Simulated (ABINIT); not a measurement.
Entries from a set of simulations; values are calculated unless marked as measured. Some values are withheld and marked by numbers in brackets.

### SiC (Moissanite 3C): third-order response

The structure is cubic, space group F-43m (No. 216). The conventional cell has a = 4.326 Å, b = 4.326 Å, c = 4.326 Å, α = 90.00°, β = 90.00°, γ = 90.00°. Nearest to Si lie 4 C at 1.87 Å. Nearest to C lie 4 Si at 1.87 Å. Farther neighbours are not listed.

```
Si C
1.0
    -2.16286    0.00000    2.16286
     0.00000    2.16286    2.16286
    -2.16286    2.16286    0.00000
Si C
1 1
Direct
  0.00000 0.00000 0.00000
  0.25000 0.25000 0.25000
```

| Quantity | Value |
| --- | --- |
| method | DFT LDA, scalar-relativistic, plane waves, PseudoDojo norm-conserving pseudopotentials |
| program | ABINIT 10.8.3 |
| settings of one run | cutoff 37 Ha, 8×8×8 k-mesh, nonlocal form Legendre, fixed occupations, q point (0, 0, 0), field response on, Raman on, tolvrs 1.00e-10 |
| notes | The program’s warnings: input ival=0 not equal disk file ival=4
. The base run prints -0.35 GPa, mostly the error of a finite basis; the relaxation, with a smoothed and higher cutoff, had brought the cell to rest. These are harmonic frequencies at zero temperature: anharmonic shifts and linewidths and thermal expansion are left out. |
| space group after relaxation | F-43m |
| volume per atom | 10.1 Å³ |
| highest optical zone-centre mode (no LO-TO term) | [1] |
| highest mode moved by the LO-TO term | 973.9 cm⁻¹ |
| mean high-frequency dielectric constant | 6.87 |
| largest Born charge in size (third of the trace) | 2.72 e |
| mean static dielectric constant | 10.2 |
| imaginary optical modes at the zone centre (no q mesh in this session) | none |

Fill in the bracketed values.

[1] highest optical zone-centre mode (no LO-TO term) (SiC (Moissanite 3C)): 798.0 cm⁻¹. The largest Raman activity of SiC (Moissanite 3C) lies at 798 cm⁻¹ and the strongest infrared line at 798 cm⁻¹ (transverse modes).

Measured cost of this study's runs, whether or not they are used above (ABINIT, LDA, SiC, 2 atoms), on shared hosts:

| run | k-mesh | cutoff | hardware | runs | wall time |
| --- | --- | --- | --- | --- | --- |
| single point | 8×8×8 | 37 Ha | 4 MPI ranks of Arm Neoverse V2 | 2 | 3.4 to 3.5 s each |
| relax cell and atoms | 10×10×10 | 46 Ha | 4 MPI ranks of Arm Neoverse V2 | 1 | 15 s |
| non-self-consistent bands | 12×12×12 | 37 Ha | 4 MPI ranks of Arm Neoverse V2 | 1 | 3.8 s |
| zone-centre linear response | 8×8×8 | 37 Ha | 4 MPI ranks of Arm Neoverse V2 | 1 | 3.9 min |
| zone-centre analysis | 8×8×8 | 37 Ha | 1 thread of Arm Neoverse V2 | 1 | 0.73 s |

Each time is that of one step. Some steps read the files of earlier runs, which need not all be listed here.

[Host names and launcher messages were left out of these logs when they were recorded.]

[Logs are printed without paths, hosts, clocks, repeated set-up lines and the standing remarks that a program may print on its own settings, such as how far it seeks lower states.]

[Hosts, paths, dates, database ids (printed as entryN), source tags and the programs' standing remarks are cut or masked in the printed files.]
